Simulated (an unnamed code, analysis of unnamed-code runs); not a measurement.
# Charge state 0 of V_O (site 2) in Li2Si2O5 (Ccc2), part 2 of 2

One charge state (0) of a vacancy in Li2Si2O5 (Ccc2), run in a cell of 216 host atoms with 1 O taken out.

unnamed code; plane-wave PAW DFT, PBEsol; relaxation and single points of a defect supercell.

So far. Step 2 (Geometry, PBEsol): Among the atoms that came to bonding distance: Si190–Si52 2.46 Å (from 3.01).

**3. Single point**

Level of this step: plane-wave PAW DFT, PBEsol; single point of a neutral defect supercell on the structure relaxed with PBEsol (unnamed code).

This run also reports how far each state near the gap is spread.

Contents of q0.point/input.yaml:

```yaml
crystal:
  checkpoint: "../q0.relax_smeared.run"
  host: checkpoint
basis:
  ecutwfc: 420
  xc_grid: 2
hamiltonian:
  xc: pbesol
kpoints:
  mp_grid: { grid: [1, 1, 1] }
scf:
  occupations: { method: fermi_dirac, width: 0.01 }
  max_iter: 100
output:
  forces: true
  eigenvalues: true
  charged_corrections:
    epsilon: [2.52, 2.54, 2.57]
    static_epsilon: [5.05, 4.97, 5.61]
    defect_position: [0.452565, 0.362839, 0.643439]
  eigenstates: { localisation: true }
  populations: true
  band_densities: [{ bands: [v1, v1] }, { bands: [c1, c1] }]
  write_density: true
  write_potential: true
  volumetric_format: npy
  elf: true
checkpoint:
  read: "../q0.relax_smeared.run"
  write: "../q0.point.run"
  compress: false
  write_wavefunctions: false
  write_every: 100000
```

Launch:

```bash
> dft run input.yaml --threads 4 --pin off --max-ram 15073MiB --backend cpu --events-out ev --progress --plain --runs-dir out
```

Numbers of over 12 decimals in the logs are rounded to 6 here.

Log:

```text
[...]
crystal.checkpoint: the structure is that of <dir>, a `relax` run, at its step 14: its result, under pbesol at a charge of 0 e; 215 atoms read, 0 with a starting moment; crystal.structure_sha256 for this input is
[...]
Crystal: 215 atoms, lattice volume = 2456.371 Å³
Basis set: ecut = 420 eV, 47987 PW (Γ), exchange–correlation on 160×200×200 points (8 copies of the dense FFT grid, shifted against one another)
Bands: 740, of which v1, the nominal top of the filled ones, is band 525 counted from 1 (524 counted from 0)
Symmetry: 1 space group operations
[...]
k-points: 1
[...]
SCF iter   1: F=—  HF=-106584.662197 eV  |F-HF|=—  |Δ(HF+E_count)|=         —  Δρ=1.71e-6  dr2=5.89e-8  ethr=1.77e-11  ⟨swp⟩=4.0  Hψ=1737  notcnv=0
[...]
SCF iter   2: F=-106584.662197 eV  HF=-106584.662197 eV  |F-HF|=9.20e-9  |Δ(HF+E_count)|=   1.58e-8  Δρ=9.99e-7  dr2=2.41e-8  ethr=5.61e-12  ⟨swp⟩=7.0  Hψ=3426  notcnv=0
SCF 1 converged in 2 iterations: F = -106584.662197 eV  dr2 = 2.41e-8
[...]
SCF converged after 2 iterations
Free energy (F): -106584.662197 eV
[...]
Internal energy: -106584.662197 eV  (E = F + TS)
E sigma→0 (E₀):  -106584.662197 eV
Fermi energy:    5.447362 eV
[...]
--- Forces (eV/Å), atoms counted from 1 ---
  atom   1  Li    -0.00018829    -0.00036990    -0.00029039
  atom   2  Li     0.00043560     0.00051204    -0.00057734
  [... 49 atoms left out ...]
  atom  52  Si    -0.00170477     0.00050586    -0.00608760
  [... 5 atoms left out ...]
  atom  58  O      0.00005998    -0.00138259     0.00131638
  [... 1 atom left out ...]
  atom  60  O     -0.00026713     0.00011342     0.00218553
  [... 14 atoms left out ...]
  atom  75  Li     0.00121169     0.00093631     0.00045786
  [... 11 atoms left out ...]
  atom  87  Si    -0.00132960     0.00060863     0.00499500
  [... 74 atoms left out ...]
  atom 162  O      0.00008956     0.00012340    -0.00014176
  [... 11 atoms left out ...]
  atom 174  O     -0.00061305    -0.00084096     0.00483315
  [... 15 atoms left out ...]
  atom 190  Si     0.00070360    -0.00052178     0.00171834
  [... 13 atoms left out ...]
  atom 204  O     -0.00111636    -0.00127521    -0.00027010
  [... 5 atoms left out ...]
  atom 210  O     -0.00029353     0.00124243    -0.00211320
  [... 5 atoms left out ...]
  max |Σ_I F_I| component: 5.63e-5 eV/Å
--- Band table (eV) ---
[...]
--- Löwdin populations: 215 sites ---
  site symbol       q [e]
     0     Li      2.2189
     1     Li      2.2195
  [... 49 atoms left out ...]
    51     Si      2.7482
  [... 5 atoms left out ...]
    57      O      6.7751
  [... 1 atom left out ...]
    59      O      6.9600
  [... 14 atoms left out ...]
    74     Li      2.2202
  [... 11 atoms left out ...]
    86     Si      2.3379
  [... 74 atoms left out ...]
   161      O      6.9738
  [... 11 atoms left out ...]
   173      O      6.8043
  [... 15 atoms left out ...]
   189     Si      2.7244
  [... 13 atoms left out ...]
   203      O      6.7764
  [... 5 atoms left out ...]
   209      O      6.7935
  [... 5 atoms left out ...]
  spilling = 0.012507 (of n_electrons = 1050.000000)
--- Band densities, each state counted as filled ---
  window                                       electrons  max residual (eV)  cut levels
  bands: [v1, v1]                               2.000000             1.7e-9           0
  bands: [c1, c1]                               2.000000             1.6e-5           0
```

Wall time 56 s (4 threads of Arm Neoverse V2, shared host); peak memory 4.1 GiB.

States next to the filling edge at the first k-point, on the run's own zero (eigenstates.tsv). The participation number counts the atoms that a state is spread over, of 215; bands count from 0.

| spin | band | energy (eV) | occupation | participation | largest share on | share |
| --- | --- | --- | --- | --- | --- | --- |
| both | 519 | 2.511 | 2.00 | 52.4 | O59 | 0.04 |
| both | 520 | 2.522 | 2.00 | 62.0 | O71 | 0.05 |
| both | 521 | 2.530 | 2.00 | 46.8 | O60 | 0.06 |
| both | 522 | 2.548 | 2.00 | 52.6 | O198 | 0.04 |
| both | 523 | 2.557 | 2.00 | 41.9 | O54 | 0.08 |
| both | 524 | 3.099 | 2.00 | 8.3 | Si52 | 0.18 |
| both | 525 | 7.796 | 0.00 | 191.4 | O21 | 0.01 |
| both | 526 | 8.476 | 0.00 | 15.4 | Si190 | 0.14 |
| both | 527 | 8.542 | 0.00 | 107.9 | Si190 | 0.04 |
| both | 528 | 8.824 | 0.00 | 75.9 | Si52 | 0.06 |
| both | 529 | 8.887 | 0.00 | 48.4 | Si52 | 0.08 |

Under PBEsol at the zone centre alone, the highest filled state is spread over 8 of 215 atoms, and the lowest empty one, 4.70 eV above it, is spread over 191 of 215 atoms.

Löwdin populations of the atoms near the centre, and their excess over far atoms of the same element, which can also hold differences between inequivalent host sites (the log counts sites from 0):

| atom | distance from the centre (Å) | electrons | excess |
| --- | --- | --- | --- |
| Si52 | 1.40 | 2.748 | 0.417 |
| Si190 | 1.49 | 2.724 | 0.393 |
| Li75 | 2.15 | 2.220 | 0.001 |
| O60 | 2.33 | 6.960 | 0.093 |
| O210 | 2.39 | 6.794 | -0.074 |
| O58 | 2.51 | 6.775 | -0.092 |
| O162 | 2.64 | 6.974 | 0.106 |
| O204 | 2.66 | 6.776 | -0.091 |

Smooth density of the highest filled band in the bc plane at fractional x = 0.453, through the centre, with atoms of Li and Si and O within 0.45 Å of it.

Ten steps, logarithmic in the rise over the least value, from '0' (0.00 Å⁻³) to '9' (0.22 Å⁻³), each cell a mean:
```
00000000000000120000000000000000000000000
00000000000000121000000000000000000000000
00000000000000000000000000000000000000000
00000000000000000000000000000000000000000
00000000000000110000000000000000000000000
00000000000000010000000000000000000000000
00000000000133433210000000000000000000000
00000000001457776531000000000000000000000
00000000002578997631000000000000000000000
00000000001479997520000000000000000000000
00000000022135654200000000000000000000000
01101000001101220000000000000000000000000
00021000010000000000000000000000000000000
00000000000000000000000000000000000000000
00000000000000000000000000000000000000000
00000000000000220000000000000000000000000
00000000000000220000000000000000000000000
00000000000000010000000000000000000000000
00000000000000000000000000000000000000000
00000000000000000000000000000000000000000
00000000000000000000000000000000000000000
00000000000000000000000000000000000000000
00000000000000000000000000000000000000000
00000000000000110000000000000000000000000
```
Columns run along b (14.7 Å), rows up along c (14.4 Å). Atoms in or near the plane, at fractional coordinates: Li at (0.06, 0.03), Li at (0.94, 0.20), Si at (0.65, 0.03), Si at (0.35, 0.20), O at (0.07, 0.17), O at (0.93, 0.33), O at (0.36, 0.31), O at (0.64, 0.14), Li at (0.06, 0.37), Li at (0.94, 0.53), Si at (0.65, 0.36), Si at (0.35, 0.55), O at (0.07, 0.50), O at (0.93, 0.67) and more.

Smooth density of the lowest empty band in the bc plane at fractional x = 0.453, through the centre, with atoms of Li and Si and O within 0.45 Å of it.

Values in units of 1e-3 Å⁻³, 13 rows by 16 columns, each cell a mean:
```
0.4 0.7 1.3 1.2 0.7 3.3 1.9 1.0 1.2 0.8 0.9 0.9 0.7 0.9 0.3 0.2
0.2 0.3 0.9 0.7 0.7 0.7 0.9 1.3 1.4 0.7 0.6 1.0 1.2 1.2 0.5 0.2
0.2 0.2 0.6 0.5 0.5 0.5 0.4 0.9 1.1 0.8 4.8 0.5 1.2 1.3 0.8 0.4
0.2 0.3 0.9 0.9 0.7 0.6 0.7 1.1 1.2 1.3 0.8 1.0 0.6 1.1 0.4 0.2
0.3 0.5 0.9 0.7 0.2 0.5 0.3 0.6 0.9 0.8 0.8 0.6 0.4 0.7 0.2 0.1
0.2 0.3 0.9 0.5 0.1 1.2 0.4 0.3 0.8 0.8 0.7 1.1 1.1 1.1 0.5 0.2
0.1 0.2 0.4 0.3 0.2 0.5 0.3 0.5 0.8 0.6 4.2 0.5 1.2 1.3 0.7 0.3
0.2 0.2 0.8 0.9 0.8 0.5 0.5 0.9 1.1 0.9 1.2 0.9 1.0 1.5 0.7 0.4
0.3 0.5 1.0 1.0 0.6 1.3 0.7 0.9 1.1 1.0 0.9 0.7 0.4 0.8 0.3 0.1
0.4 0.6 1.3 1.1 0.7 1.9 1.3 1.1 1.3 0.9 1.0 1.1 1.1 1.1 0.4 0.2
0.1 0.3 0.7 0.4 0.5 0.8 1.0 1.2 1.3 0.7 1.9 0.8 1.3 1.3 0.6 0.2
0.2 0.2 0.8 0.9 0.9 0.9 0.7 1.2 1.3 0.9 3.8 0.7 1.2 1.5 0.9 0.5
0.2 0.4 1.1 1.2 1.1 0.7 0.6 1.3 1.4 1.4 0.9 0.9 0.4 1.0 0.4 0.1
```
Columns run along b (14.7 Å), rows up along c (14.4 Å). Atoms in or near the plane, at fractional coordinates: Li at (0.06, 0.03), Li at (0.94, 0.20), Si at (0.65, 0.03), Si at (0.35, 0.20), O at (0.07, 0.17), O at (0.93, 0.33), O at (0.36, 0.31), O at (0.64, 0.14), Li at (0.06, 0.37), Li at (0.94, 0.53), Si at (0.65, 0.36), Si at (0.35, 0.55), O at (0.07, 0.50), O at (0.93, 0.67) and more.

Electrostatic potential energy in the bc plane at fractional x = 0.453, through the centre, with atoms of Li and Si and O within 0.45 Å of it. With pseudopotentials it is smooth inside the atoms' cores, unlike the true potential.

Ten even steps from '0' (-38 eV) to '9' (9 eV), each cell a mean:
```
99899999999995002899999987667999999996579
99999999999997336999999999999999999999999
99999999999873125899999999999999999997557
98326999999861004899999985358999999997457
98658999999986567999999970017999999999889
99999999999999899999999985358999999999999
86568999999999999999999873003799999999999
86458999999999999999999972003789999984259
99899999999999999999999987667899999996579
99999999999975347899999999999999999999999
99999999999840002799999999999999999997557
98326999998862015899999985359999999997457
98557999999998788999999960017999999999889
99999999999999999999999985358999999999999
86568999999999999999999862004799999999999
86458999999998447999999861003799999984259
99899999999995002899999987667999999996479
99999999999987436999999999999999999999999
99999999999862015899999999999999999997557
98336999999861004799999985369999999997457
98557999999987568999999960017999999999889
99999999999999999999999985358999999999999
86568999999999999999999872014799999999999
86458999999998657999999861003799999984259
```
Columns run along b (14.7 Å; values clipped at the 3rd and 97th percentile), rows up along c (14.4 Å). Atoms in or near the plane, at fractional coordinates: Li at (0.06, 0.03), Li at (0.94, 0.20), Si at (0.65, 0.03), Si at (0.35, 0.20), O at (0.07, 0.17), O at (0.93, 0.33), O at (0.36, 0.31), O at (0.64, 0.14), Li at (0.06, 0.37), Li at (0.94, 0.53), Si at (0.65, 0.36), Si at (0.35, 0.55), O at (0.07, 0.50), O at (0.93, 0.67) and more.

From the caveats of place-levels on the PBEsol run of this state at the zone centre alone, each cut to its opening words:

- charge 0: its only k-point is the zone centre, where a defect's energies can be off by tenths of an eV or more

**4. Outcome**

```json
{
 "charge": "0",
 "total moment": "none, the run has no spin polarisation",
 "energy gained in the first finished relaxation of this state as set up": "17.12 eV, from the randomly displaced start",
 "largest displacement from the ideal sites": "0.37 Å",
 "atoms nearest to the centre": "Si 1.40, Si 1.49, Li 2.15, O 2.33, O 2.39, O 2.51 Å",
 "highest filled state at the first k-point": "spread over 8 of 215 atoms",
 "lowest empty state at the first k-point": "4.70 eV above it, spread over 191 of 215 atoms"
}
```

**Reading.** At charge 0 the cell relaxes by 17.12 eV from its start (a figure that depends in part on that start) in its first finished relaxation; after the last one (PBEsol) atoms stand up to 0.37 Å from the ideal sites; at the first k-point the highest filled state is spread over 8 of 215 atoms and the lowest empty one lies 4.70 eV above it. place-levels (PBEsol) holds charge 0 at 0 μB, and puts (+1/0) at 0.47 eV above the valence top, with a gap of 5.21 eV. The energy fell by 17.123 eV from the randomly displaced start; against the sites as typed, O60 ends farthest off, by 0.37 Å, once the mean shift is taken out. What this leaves open: PBEsol makes the gap too small and tends to spread out bound carriers.

[Logs are printed without paths, hosts, clocks, repeated set-up lines and the standing remarks that a program may print on its own settings, such as how far it seeks lower states.]

[Hosts, paths, dates, database ids (printed as entryN), source tags and the programs' standing remarks are cut or masked in the printed files.]

[A defect's name tells the site on which it was built; relaxed atoms can leave that site.]

[For some hosts the program warned that the k-mesh of the response run may be too coarse for force constants and the static dielectric constant; such warnings are not shown here.]
